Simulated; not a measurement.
Records of electronic-structure calculations.

## Vibrations at H_O in LiTaO3 (R3c)

The cell holds 80 atoms: 16 Li, 16 Ta, 47 O and 1 H. Cell: a = 11.049 Å, b = 11.049 Å, c = 11.049 Å, α = 56.1°, β = 56.1°, γ = 56.1°. It derives from LiTaO3 (space group R3c). Nearest the centre at fractional (0.681, 0.363, 0.559): H56 at 0.09 Å, Ta3 at 2.11 Å, Ta54 at 2.16 Å, Li42 at 2.22 Å, Li51 at 2.39 Å, O57 at 2.67 Å, O58 at 2.72 Å, O55 at 2.73 Å. The cell carries charge +1.

* method: plane-wave PAW DFT, PBE; finite-displacement force constants among the atoms nearest to a defect, the others at rest
* program: unnamed code
* settings: cutoff 420 eV, 1×1×1 k-mesh, smearing width 0.01 eV, sites displaced 5, cell from the host's, relaxed in a run of its own
* cost: 1 run, 3.1 min in all on 4 threads of Intel Xeon Platinum 8559C (Emerald Rapids), shared host (the runs of this entry)
* notes: The cell carries charge +1 in a uniform background. One k-point samples the zone, so gaps and level spacings can miss the band edges. Limits: harmonic modes at zero temperature, the far atoms held, one cell of 80 atoms sampled at the zone centre, and PBE’s own bond lengths, which move frequencies by a few per cent.
* atoms displaced: 5
* highest modes: 1257, 838, 767, 367 cm⁻¹
* highest mode lies on: H56, share 1.00

The highest mode among the displaced atoms lies at 1257 cm⁻¹, with a share of 1.00 on H56. More than 3 % above the host's highest zone-centre mode (883 cm⁻¹, from a linear-response run of the host's unit cell, which may be at another functional or a lower cutoff, so it is good to some per cent) lie 1257 cm⁻¹ (H56). A mode above the host's spectrum can't spread into the crystal, and holding atoms can only lower the highest mode, so that one is local unless the host has higher modes off the zone centre.

[Hosts, paths, dates, database ids (printed as entryN), source tags and the programs' standing remarks are cut or masked in the printed files.]
